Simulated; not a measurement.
**Charge state +2 of W_B in BP (F-43m)**

One charge state (+2) of a substitutional impurity in BP (F-43m), run in a cell of 54 host atoms with 1 B taken out and 1 W put in.

Main program and level: unnamed code; plane-wave PAW DFT, r2SCAN; relaxation and single points of a defect supercell at fixed charge in a uniform background.

### 1. The structure

The cell holds 54 atoms: 26 B, 27 P and 1 W. Cell: a = 9.623 Å, b = 9.623 Å, c = 9.623 Å, α = 60.0°, β = 60.0°, γ = 60.0°. It derives from BP (space group F-43m). Nearest the centre at fractional (0.667, 0.333, 0.667): W47 at 0.00 Å, P22 at 1.96 Å, P40 at 1.96 Å, P24 at 1.96 Å, P28 at 1.96 Å, B41 at 3.21 Å, B35 at 3.21 Å, B29 at 3.21 Å. The cell carries charge +2.

Known beforehand: the electronic dielectric constant, 9.31, and the static one, 9.42, computed on the host (DFPT, PBEsol, on the r2SCAN cell), and a cell off the functional's own equilibrium shifts the ionic part.

The cell's shortest repeat is 9.6 Å.

The run is spin-polarised, with the moment locked to 1 μB.

### 2. Relaxing the atoms, r2SCAN

Random displacements of about 0.05 Å break the site symmetry at the start, so that the relaxation can reach a distorted minimum if there is one. Forces are taken on a 2×2×2 shifted mesh. The cell holds 2 electrons fewer than the neutral one, with a uniform background that keeps it neutral on the whole. The electron count is odd, so at least one spin is unpaired; this run locks the moment at 1 μB.

qp2_M1.relax/input.yaml

```yaml
crystal:
  lattice:
    - [0.0, 6.80455623, 6.80455623]
    - [6.80455623, 0.0, 6.80455623]
    - [6.80455623, 6.80455623, 0.0]
  atoms:
    - { symbol: B, position: [0.0, 0.0, 0.0] }
    - { symbol: P, position: [0.25, 0.25, 0.25] }
    - { symbol: B, position: [0.0, 0.0, 0.33333333] }
    - { symbol: P, position: [0.25, 0.25, 0.58333333] }
    - { symbol: B, position: [0.0, 0.0, 0.66666667] }
    - { symbol: P, position: [0.25, 0.25, 0.91666667] }
    - { symbol: B, position: [0.0, 0.33333333, 0.0] }
    - { symbol: P, position: [0.25, 0.58333333, 0.25] }
    - { symbol: B, position: [0.0, 0.33333333, 0.33333333] }
    - { symbol: P, position: [0.25, 0.58333333, 0.58333333] }
    - { symbol: B, position: [0.0, 0.33333333, 0.66666667] }
    - { symbol: P, position: [0.25, 0.58333333, 0.91666667] }
    - { symbol: B, position: [0.0, 0.66666667, 0.0] }
    - { symbol: P, position: [0.25, 0.91666667, 0.25] }
    - { symbol: B, position: [0.0, 0.66666667, 0.33333333] }
    - { symbol: P, position: [0.25, 0.91666667, 0.58333333] }
    - { symbol: B, position: [0.0, 0.66666667, 0.66666667] }
    - { symbol: P, position: [0.25, 0.91666667, 0.91666667] }
    - { symbol: B, position: [0.33333333, 0.0, 0.0] }
    - { symbol: P, position: [0.58333333, 0.25, 0.25] }
    - { symbol: B, position: [0.33333333, 0.0, 0.33333333] }
    - { symbol: P, position: [0.58333333, 0.25, 0.58333333] }
    - { symbol: B, position: [0.33333333, 0.0, 0.66666667] }
    - { symbol: P, position: [0.58333333, 0.25, 0.91666667] }
    - { symbol: B, position: [0.33333333, 0.33333333, 0.0] }
    - { symbol: P, position: [0.58333333, 0.58333333, 0.25] }
    - { symbol: B, position: [0.33333333, 0.33333333, 0.33333333] }
    - { symbol: P, position: [0.58333333, 0.58333333, 0.58333333] }
    - { symbol: B, position: [0.33333333, 0.33333333, 0.66666667] }
    - { symbol: P, position: [0.58333333, 0.58333333, 0.91666667] }
    - { symbol: B, position: [0.33333333, 0.66666667, 0.0] }
    - { symbol: P, position: [0.58333333, 0.91666667, 0.25] }
    - { symbol: B, position: [0.33333333, 0.66666667, 0.33333333] }
    - { symbol: P, position: [0.58333333, 0.91666667, 0.58333333] }
    - { symbol: B, position: [0.33333333, 0.66666667, 0.66666667] }
    - { symbol: P, position: [0.58333333, 0.91666667, 0.91666667] }
    - { symbol: B, position: [0.66666667, 0.0, 0.0] }
    - { symbol: P, position: [0.91666667, 0.25, 0.25] }
    - { symbol: B, position: [0.66666667, 0.0, 0.33333333] }
    - { symbol: P, position: [0.91666667, 0.25, 0.58333333] }
    - { symbol: B, position: [0.66666667, 0.0, 0.66666667] }
    - { symbol: P, position: [0.91666667, 0.25, 0.91666667] }
    - { symbol: B, position: [0.66666667, 0.33333333, 0.0] }
    - { symbol: P, position: [0.91666667, 0.58333333, 0.25] }
    - { symbol: B, position: [0.66666667, 0.33333333, 0.33333333] }
    - { symbol: P, position: [0.91666667, 0.58333333, 0.58333333] }
    - { symbol: W, position: [0.66666667, 0.33333333, 0.66666667], spin: 1.0 }
    - { symbol: P, position: [0.91666667, 0.58333333, 0.91666667] }
    - { symbol: B, position: [0.66666667, 0.66666667, 0.0] }
    - { symbol: P, position: [0.91666667, 0.91666667, 0.25] }
    - { symbol: B, position: [0.66666667, 0.66666667, 0.33333333] }
    - { symbol: P, position: [0.91666667, 0.91666667, 0.58333333] }
    - { symbol: B, position: [0.66666667, 0.66666667, 0.66666667] }
    - { symbol: P, position: [0.91666667, 0.91666667, 0.91666667] }
  host:
    repeats: [3, 3, 3]
    atoms:
      - { symbol: B, position: [0.0, 0.0, 0.0] }
      - { symbol: P, position: [0.75, 0.75, 0.75] }
total_charge: 2
basis:
  ecutwfc: 500
  xc_grid: 2
hamiltonian:
  xc: r2scan
  pseudopotentials: { kind: paw, paw: { folder: soft_1 } }
kpoints:
  mp_grid: { grid: [2, 2, 2], shift: [0.5, 0.5, 0.5] }
magnetization:
  spin_polarized: true
  initial_magnetization: 1
  spin_locking: { lock_magnetization: hard }
scf:
  occupations: { method: fixed }
  max_iter: 80
output:
  forces: true
  charged_corrections:
    epsilon: 9.31
    static_epsilon: 9.42
    defect_position: [0.666667, 0.333333, 0.666667]
relax:
  f_tol: 0.02
  max_steps: 80
  random_displacement: { amplitude: 0.05, seed: 1813 }
checkpoint:
  write: "../qp2_M1.relax.run"
  compress: false
  write_wavefunctions: true
  write_every: 100000
```

Launch:

```
$ dft run input.yaml --threads 4 --pin off --max-ram 7536MiB --backend cpu --events-out ev --progress --plain --runs-dir out
```

Numbers of over 12 decimals in the logs are rounded to 6 here.

The log of the run:

```text
[... repeated set-up lines and file paths are left out, and long positions are rounded to six places ...]
Warning: This run holds its total moment fixed (magnetization.spin_locking.lock_magnetization: hard) and mixes its density by anderson or broyden (scf.mixing.algorithm, typed or taken by auto). [...]
Engine: dft, aarch64-unknown-linux-gnu
Pseudopotentials: kind: paw
Pseudopotential: B, paw, valence charge 3, recommended cutoff 500 eV (meta_gga), soft_1/B.paw
Pseudopotential: P, paw, valence charge 5, recommended cutoff 500 eV (meta_gga), soft_1/P.paw
Pseudopotential: W, paw, valence charge 14, recommended cutoff 500 eV (meta_gga), soft_1/W.paw
Functional definition: r2SCAN
  parameter k0 = 0.174
  parameter k1 = 0.065
  parameter a1 = 4.9479
  exchange = r2scan_x(k0 = k0, k1 = k1, a1 = a1)
  correlation = r2scan_c
Crystal: 54 atoms, lattice volume = 630.129 Å³
Basis set: ecut = 500 eV, 16049 PW (Γ), exchange–correlation on 144×144×144 points (8 copies of the dense FFT grid, shifted against one another)
Bands: 167, of which v1, the nominal top of the filled ones, is band 113 counted from 1 (112 counted from 0)
Symmetry: 1 space group operations
k-points: 4 of 8 (time reversal used)
Non-local potential: B, projectors of the file, l = 0: 2, l = 1: 2, l = 2: 1
Non-local potential: P, projectors of the file, l = 0: 2, l = 1: 2, l = 2: 1
Non-local potential: W, projectors of the file, l = 0: 3, l = 1: 2, l = 2: 2, l = 3: 1
PAW form: soft (Blöchl's): semilocal exchange-correlation on the pseudo side does not see the compensation charge
PAW frozen core: B, regenerated for the run's functional (the file was generated under x = pbe(κ = 0.804, μ = 0.219515), c = pbe(β = 0.066725))
PAW frozen core: P, regenerated for the run's functional (the file was generated under x = pbe(κ = 0.804, μ = 0.219515), c = pbe(β = 0.066725))
PAW frozen core: W, regenerated for the run's functional (the file was generated under x = pbe(κ = 0.804, μ = 0.219515), c = pbe(β = 0.066725))
PAW one-centre angular grid: B, 302 points (default); XC on 223 of its mesh's 2233 points in the sphere
PAW one-centre angular grid: P, 302 points (default); XC on 160 Gauss nodes
PAW one-centre angular grid: W, 590 points (default); XC on 160 Gauss nodes
Initial density: superposition of atomic densities (chi_scale 0.1, normalization cell)
Starting moments: Σ|m| = 1 μB on 1 of 54 sites
Initial wavefunctions: pseudopotential atomic-orbital guess
Functional: x = r2scan, c = r2scan; τ floored in thin density (d = 2e-4 eV/Å³)
SCF iter   1: F=—  HF=-35010.145749 eV  |F-HF|=—  |Δ(HF+E_count)|=         —  Δρ=4.56e-2 (↑4.27e-2 ↓4.56e-2)  dr2=6.54e1  dr2_τ=1.64e0  dr2_m=2.83e-1  M=1.000 μB ∫|m|=1.048 μB  β_m=1.20  ethr=3.10e-3  ⟨swp⟩=6.8  Hψ=5431  notcnv=0  defer=416
preconditioner: auto → Resta (q_TF=auto, 2.298 Å⁻¹)  ε∞=4.6  [insulator: Δε(μ)=0.036 eV  Ē_g=11.464 eV  n_scr=136 (ndim 8)  ℏωp=21.8 eV  f_vac=0.000  ε∞_Penn≈4.6]
spin=Collinear: Resta preconditioning applied to the charge; magnetization (m = ρ↑ − ρ↓) channel mixes plain (no charge-response kernel on spin).
SCF iter   2: F=—  HF=-35001.489872 eV  |F-HF|=—  |Δ(HF+E_count)|=    8.66e0  Δρ=3.01e-2 (↑2.98e-2 ↓3.01e-2)  dr2=2.23e1  dr2_τ=1.97e-1  dr2_m=2.96e-2  M=1.000 μB ∫|m|=1.059 μB  β_m=1.20  ethr=3.10e-3  ⟨swp⟩=3.9  Hψ=2272  notcnv=0  defer=419  κ⁻¹=1.0e0(r=1)
SCF iter   3: F=—  HF=-34999.450075 eV  |F-HF|=—  |Δ(HF+E_count)|=    2.04e0  Δρ=1.91e-2 (↑1.89e-2 ↓1.91e-2)  dr2=8.74e0  dr2_τ=3.97e-2  dr2_m=1.76e-3  M=1.000 μB ∫|m|=1.166 μB  β_m=1.20  ethr=3.10e-3  ⟨swp⟩=3.0  Hψ=1834  notcnv=0  defer=420  κ⁻¹=1.2e-1(r=2)
SCF iter   4: F=—  HF=-34998.420217 eV  |F-HF|=—  |Δ(HF+E_count)|=    1.03e0  Δρ=5.52e-3 (↑5.52e-3 ↓5.43e-3)  dr2=7.72e-1  dr2_τ=3.00e-3  dr2_m=1.79e-3  M=1.000 μB ∫|m|=1.363 μB  β_m=1.20  ethr=3.10e-3  ⟨swp⟩=2.5  Hψ=1926  notcnv=0  defer=419  κ⁻¹=9.6e-3(r=3)
SCF iter   5: F=—  HF=-34998.423579 eV  |F-HF|=—  |Δ(HF+E_count)|=   3.36e-3  Δρ=2.99e-3 (↑2.99e-3 ↓2.98e-3)  dr2=2.53e-1  dr2_τ=6.08e-4  dr2_m=7.33e-4  M=1.000 μB ∫|m|=1.250 μB  β_m=1.20  ethr=3.43e-4  ⟨swp⟩=2.0  Hψ=1023  notcnv=0  defer=420  κ⁻¹=2.7e-3(r=4)
SCF iter   6: F=—  HF=-34998.427374 eV  |F-HF|=—  |Δ(HF+E_count)|=   3.80e-3  Δρ=8.67e-4 (↑8.67e-4 ↓8.61e-4)  dr2=9.82e-3  dr2_τ=3.17e-4  dr2_m=4.18e-4  M=1.000 μB ∫|m|=1.146 μB  β_m=1.20  ethr=1.13e-4  ⟨swp⟩=2.4  Hψ=1691  notcnv=0  defer=420  κ⁻¹=1.3e-4(r=5)
SCF iter   7: F=—  HF=-34998.430758 eV  |F-HF|=—  |Δ(HF+E_count)|=   3.38e-3  Δρ=5.80e-4 (↑5.80e-4 ↓5.72e-4)  dr2=4.52e-3  dr2_τ=1.06e-4  dr2_m=2.23e-5  M=1.000 μB ∫|m|=1.161 μB  β_m=1.20  ethr=4.36e-6  ⟨swp⟩=2.8  Hψ=2139  notcnv=0  defer=420  κ⁻¹=4.6e-5(r=6)
SCF iter   8: F=—  HF=-34998.433134 eV  |F-HF|=—  |Δ(HF+E_count)|=   2.38e-3  Δρ=1.84e-4 (↑1.60e-4 ↓1.84e-4)  dr2=5.01e-4  dr2_τ=1.24e-5  dr2_m=2.54e-5  M=1.000 μB ∫|m|=1.180 μB  β_m=1.20  ethr=2.01e-6  ⟨swp⟩=2.1  Hψ=1863  notcnv=0  defer=420  κ⁻¹=6.1e-6(r=7)
SCF iter   9: F=—  HF=-34998.433444 eV  |F-HF|=—  |Δ(HF+E_count)|=   3.10e-4  Δρ=7.25e-5 (↑6.97e-5 ↓7.25e-5)  dr2=7.18e-5  dr2_τ=7.63e-7  dr2_m=3.63e-6  M=1.000 μB ∫|m|=1.175 μB  β_m=1.20  ethr=2.23e-7  ⟨swp⟩=2.4  Hψ=1846  notcnv=0  defer=420  κ⁻¹=2.0e-6(r=8)
SCF iter  10: F=—  HF=-34998.433488 eV  |F-HF|=—  |Δ(HF+E_count)|=   4.42e-5  Δρ=2.74e-5 (↑2.67e-5 ↓2.74e-5)  dr2=1.24e-5  dr2_τ=1.46e-7  dr2_m=2.68e-7  M=1.000 μB ∫|m|=1.170 μB  β_m=1.20  ethr=3.19e-8  ⟨swp⟩=2.5  Hψ=1857  notcnv=0  defer=420  κ⁻¹=1.5e-6(r=8)
SCF iter  11: F=—  HF=-34998.433490 eV  |F-HF|=—  |Δ(HF+E_count)|=   1.46e-6  Δρ=1.10e-5 (↑1.10e-5 ↓1.07e-5)  dr2=2.17e-6  dr2_τ=6.71e-8  dr2_m=1.14e-7  M=1.000 μB ∫|m|=1.170 μB  β_m=1.20  ethr=4.44e-9  ⟨swp⟩=4.0  Hψ=3621  notcnv=0  κ⁻¹=2.2e-7(r=8)
SCF iter  12: F=-34998.433490 eV  HF=-34998.433490 eV  |F-HF|=7.63e-8  |Δ(HF+E_count)|=   5.30e-8  Δρ=4.54e-6 (↑4.54e-6 ↓4.05e-6)  dr2=3.05e-7  dr2_τ=1.70e-8  dr2_m=1.60e-8  M=1.000 μB ∫|m|=1.170 μB  ethr=9.64e-10  ⟨swp⟩=3.8  Hψ=3179  notcnv=0
SCF 1 converged in 12 iterations: F = -34998.433490 eV  dr2 = 3.05e-7
  greatest PAW one-centre occupation: 1.000 electrons in one spin orbital (limit 2), on the W atom at site 46 (counted from 0), in its partial waves of l = 0
relax step   1: F+E_penalty+E_count = -34998.43348976 eV  Δ(F+E_penalty+E_count) = +0.000e0 eV  max|allowed force component| = 7.744e0 eV/Å  Δτ_max = 0.0000 Å  (12 SCF iters, dr2 threshold 1.00e-5 eV, accepted)
[... the SCF cycles and remarks between the steps are left out from here to the last step ...]
[...]
SCF iter   2: F=—  HF=-35005.977587 eV  |F-HF|=—  |Δ(HF+E_count)|=   3.99e-4  Δρ=1.16e-4 (↑1.14e-4 ↓1.16e-4)  dr2=2.29e-4  dr2_τ=1.92e-6  dr2_m=9.60e-7  M=1.000 μB ∫|m|=1.789 μB  β_m=1.20  ethr=2.56e-7  ⟨swp⟩=2.1  Hψ=2300  notcnv=0  defer=420  κ⁻¹=1.0e0(r=1)
SCF iter   3: F=—  HF=-35005.977580 eV  |F-HF|=—  |Δ(HF+E_count)|=   7.08e-6  Δρ=7.60e-5 (↑7.53e-5 ↓7.60e-5)  dr2=9.31e-5  dr2_τ=4.08e-7  dr2_m=2.36e-8  M=1.000 μB ∫|m|=1.788 μB  β_m=1.20  ethr=1.02e-7  ⟨swp⟩=1.5  Hψ=949  notcnv=0  defer=420  κ⁻¹=7.8e-2(r=2)
SCF iter   4: F=—  HF=-35005.977357 eV  |F-HF|=—  |Δ(HF+E_count)|=   2.22e-4  Δρ=1.96e-5 (↑1.95e-5 ↓1.96e-5)  dr2=7.00e-6  dr2_τ=6.85e-8  dr2_m=7.49e-8  M=1.000 μB ∫|m|=1.787 μB  β_m=1.20  ethr=4.14e-8  ⟨swp⟩=2.2  Hψ=1705  notcnv=0  defer=420  κ⁻¹=7.3e-3(r=3)
SCF iter   5: F=—  HF=-35005.977359 eV  |F-HF|=—  |Δ(HF+E_count)|=   1.29e-6  Δρ=1.12e-5 (↑1.12e-5 ↓1.09e-5)  dr2=2.38e-6  dr2_τ=9.31e-9  dr2_m=3.64e-9  M=1.000 μB ∫|m|=1.788 μB  β_m=1.20  ethr=3.11e-9  ⟨swp⟩=2.0  Hψ=1828  notcnv=0  defer=420  κ⁻¹=2.1e-3(r=4)
SCF iter   6: F=—  HF=-35005.977359 eV  |F-HF|=—  |Δ(HF+E_count)|=   5.94e-7  Δρ=3.24e-6 (↑3.22e-6 ↓3.24e-6)  dr2=2.09e-7  dr2_τ=2.69e-9  dr2_m=3.77e-9  M=1.000 μB ∫|m|=1.788 μB  β_m=1.20  ethr=1.06e-9  ⟨swp⟩=2.1  Hψ=1837  notcnv=0  defer=420  κ⁻¹=2.5e-4(r=5)
SCF iter   7: F=-35005.977359 eV  HF=-35005.977359 eV  |F-HF|=1.60e-8  |Δ(HF+E_count)|=   5.74e-8  Δρ=1.81e-6 (↑1.77e-6 ↓1.81e-6)  dr2=6.48e-8  dr2_τ=4.16e-10  dr2_m=6.61e-10  M=1.000 μB ∫|m|=1.788 μB  ethr=4.44e-11  ⟨swp⟩=4.0  Hψ=3560  notcnv=0
SCF 5 converged in 7 iterations: F = -35005.977359 eV  dr2 = 6.48e-8
relax step   5: F+E_penalty+E_count = -35005.97735938 eV  Δ(F+E_penalty+E_count) = -1.147e-3 eV  max|allowed force component| = 1.755e-2 eV/Å  Δτ_max = 0.0046 Å  (7 SCF iters, accepted)
NSCF: frozen V_eff on 4 k-points
the band table was solved once a step of the walk had ended and its energy, with any forces and stress, was formed, with the checks that follow a solve (8228 applications of the Hamiltonian). They found nothing against the state; [...]
iter 1 solved again at ethr=2.88e-11 eV; its pass at ethr=3.10e-3 eV (dr2=6.49e-8 eV) is discarded
SCF iter   1: F=—  HF=-35005.977359 eV  |F-HF|=—  |Δ(HF+E_count)|=         —  Δρ=1.81e-6 (↑1.77e-6 ↓1.81e-6)  dr2=6.48e-8  dr2_τ=4.16e-10  dr2_m=6.58e-10  M=1.000 μB ∫|m|=1.788 μB  β_m=1.20  ethr=2.88e-11  ⟨swp⟩=1.0  Hψ=3736  notcnv=0
SCF iter   2: F=-35005.977359 eV  HF=-35005.977359 eV  |F-HF|=1.28e-8  |Δ(HF+E_count)|=   1.24e-8  Δρ=1.34e-6 (↑1.32e-6 ↓1.34e-6)  dr2=3.51e-8  dr2_τ=1.90e-10  dr2_m=9.16e-11  M=1.000 μB ∫|m|=1.788 μB  ethr=2.88e-11  ⟨swp⟩=3.0  Hψ=3160  notcnv=0
SCF 6 converged in 2 iterations: F = -35005.977359 eV  dr2 = 3.51e-8
NSCF: frozen V_eff on 4 k-points
the band table was solved once a step of the walk had ended and its energy, with any forces and stress, was formed, with the checks that follow a solve (5005 applications of the Hamiltonian). They found nothing against the state; [...]
SCF converged after 2 iterations
Stability not checked: this state was not tested for a lower state beside it, because the mixer in use, unlike msr1, does not test its closes by its own steps (another_mixer; see scf.mixing.algorithm and scf.lower_state_search)
Magnetization: 1.0000 μB (113.0000 up, 112.0000 down)
Absolute magnetization: 1.7949 μB (∫|ρ↑−ρ↓|, with the PAW one-centre terms)
Spin contamination: 0.3441 ħ² per cell (⟨S²⟩ above its minimum at these occupations)
Per-site moments (μB) at R_I (Å): [(-0.00610694, 0.806257), (-0.00279278, 0.801929), (-0.00516979, 0.806047), [... 51 left out ...]
Free energy (F): -35005.977359 eV
Harris-Foulkes:  -35005.977359 eV  (|F-HF|=1.28e-8)
Internal energy: -35005.977359 eV  (E = F + TS)
E sigma→0 (E₀):  -35005.977359 eV
Fermi energy:    9.302360 (↑ 9.280939, ↓ 9.302360) eV
--- Per-component energies (eV) ---
  E_band       = 315.038512
  E_kinetic    = 3623.853576
  E_local      = -2946.037579  (includes V_loc(G=0)·N_el)
  E_nonlocal   = 1017.701379
  E_hartree    = 1027.413487
  E_xc         = -2945.180200
  E_vxc        = -3134.480379  (∫ρ·V_xc dr)
  E_paw        = -25960.829166  (= ΣΔE_a)
  E_vpaw       = -444.653348  (= ΣTr[D̂ρ^β])
  E_aug_tail   = 0.000075  (compensation charges beyond the density's cutoff)
  E_vtau       = 143.827292  (kinetic-family band-sum trace: ∫τ·v_τ [+ j·A + Jᵃ·Aᵃ] dr)
  E_ewald      = -8819.378539
  E_core_change = -3.520392  (= ΣΔE_core)
  E_smearing   = -0.000000  (= −TS)
  E_closure    = -0.000000  (closes the sum)
  E_deformation_potential = 33.593028  (in the stress; not in F)
  Σ components = -35005.977359   (vs F -35005.977359, Δ=0.00e0)
--- Forces (eV/Å), atoms counted from 1 ---
  atom   1  B     -0.00099338     0.00235939    -0.00062770
  atom   2  P     -0.00205644    -0.00133720    -0.00389844
  [... 19 atoms left out ...]
  atom  22  P     -0.00836891    -0.01343944     0.01157436
  [... 1 atom left out ...]
  atom  24  P      0.01563110    -0.01101359    -0.01139258
  atom  25  B     -0.00333771     0.01283322    -0.00229855
  [... 2 atoms left out ...]
  atom  28  P      0.00418263     0.01667055     0.01497567
  atom  29  B      0.00853700     0.00674095    -0.00414639
  [... 5 atoms left out ...]
  atom  35  B     -0.00152189    -0.00072761    -0.00632122
  [... 4 atoms left out ...]
  atom  40  P      0.01757650     0.00586841    -0.00088568
  atom  41  B      0.00357985     0.01110658    -0.00161981
  [... 3 atoms left out ...]
  atom  45  B     -0.00085379     0.00023942    -0.00971136
  [... 1 atom left out ...]
  atom  47  W     -0.01609328    -0.00701884    -0.00713417
  [... 7 atoms left out ...]
  max |Σ_I F_I| component: 8.52e-4 eV/Å
--- Charged-cell corrections in eV (Makov–Payne, q = +2.000 e, ε = 9.420) ---
  F (periodic)     = -35005.977359  (uncorrected; the corrections below are reported, never added to it)
  E_corr1          = +1.029977  (monopole, q²α_M/2εL)
  F Makov-Payne    = -35004.947383  (F + E_corr1; no measured alignment; for a localised charge, not one spread in a band: unchecked)
  no potential alignment in this run, which stands beside a crystal: run the host's input off dft write-host-input, and read the two finished runs by dft place-levels (neither reads a slab, a wire or a sheet, whose cell leaves a vacuum)
--- Band table (eV; the first three rows and the last of 8) ---
  k-point 0 ↑: bands = ["-66.1079", "-30.0337", "-30.0332", "-29.9994", [... 159 left out ...] "16.1045", "16.1085", "16.4862", "16.5020"]
  k-point 1 ↑: bands = ["-66.1079", "-30.0337", "-30.0331", "-29.9994", [... 159 left out ...] "15.9849", "16.0514", "16.0883", "16.2196"]
  [... further k-points left out ...]
--- Relaxed structure (5 steps of the walk, 5 accepted, 0 SCFs on fresh bases) ---
  F+E_penalty+E_count = -35005.97735938 eV   max|allowed force component| = 1.755e-2 eV/Å
  atoms:
    - { symbol: B, position: [0.000235, -0.000168, 4.240673697800983e-7] }
    - { symbol: P, position: [0.250759, 0.249444, 0.249967] }
    [... 19 atoms left out ...]
    - { symbol: P, position: [0.569767, 0.235994, 0.569731] }
    [... 1 atom left out ...]
    - { symbol: P, position: [0.572925, 0.238977, 0.951616] }
    - { symbol: B, position: [0.326770, 0.335223, 0.002637] }
    [... 2 atoms left out ...]
    - { symbol: P, position: [0.572533, 0.618296, 0.572393] }
    - { symbol: B, position: [0.325847, 0.335022, 0.668149] }
    [... 5 atoms left out ...]
    - { symbol: B, position: [0.326532, 0.669607, 0.668395] }
    [... 4 atoms left out ...]
    - { symbol: P, position: [0.952193, 0.239060, 0.572002] }
    - { symbol: B, position: [0.668357, -0.007523, 0.668115] }
    [... 3 atoms left out ...]
    - { symbol: B, position: [0.668546, 0.334976, 0.325783] }
    [... 1 atom left out ...]
    - { symbol: W, position: [0.665203, 0.331368, 0.664696] }
    [... 7 atoms left out ...]
```

It took 5.9 min on 4 threads of Arm Neoverse V1, shared host; peak memory 3.7 GiB.

Step by step:

```tsv
step	energy less that of the first step (eV)	largest force component (eV/Å)
1	0.0000	7.7440
2	-6.3169	2.1708
3	-7.5027	0.4399
4	-7.5427	0.0710
5	-7.5439	0.0175
```

The atoms that moved most (Å, from the sites as typed, ahead of the random displacement, the mean shift of all atoms taken out):

```tsv
atom	dx	dy	dz	length
P22	-0.185	-0.184	-0.187	0.321
P40	-0.149	0.165	0.168	0.278
P24	0.166	0.167	-0.145	0.277
P28	0.166	-0.148	0.165	0.277
B29	0.025	-0.040	-0.039	0.061
B43	0.038	0.037	0.029	0.061
B41	-0.038	0.022	-0.039	0.059
B53	0.037	0.029	0.036	0.059
```

The largest force component ends at 0.0175 eV/Å, within the tolerance of 0.02 eV/Å. The energy fell by 7.54 eV, counted from the randomly displaced start.

Neighbours of W47 at the end:

```tsv
atom	distance (Å)
P22	2.245
P24	2.255
P28	2.255
P40	2.256
B45	3.228
B41	3.230
B29	3.232
B5	3.252
B37	3.254
B25	3.255
B51	3.255
B9	3.257
B35	3.257
B11	3.291
B53	3.292
B43	3.294
```

(Continued in part 2 of 2.)

[Logs are printed without paths, hosts, clocks, repeated set-up lines and the standing remarks that a program may print on its own settings, such as how far it seeks lower states.]

[Hosts, paths, dates, database ids (printed as entryN), source tags and the programs' standing remarks are cut or masked in the printed files.]

[A defect's name tells the site on which it was built; relaxed atoms can leave that site.]

[For some hosts the program warned that the k-mesh of the response run may be too coarse for force constants and the static dielectric constant; such warnings are not shown here.]
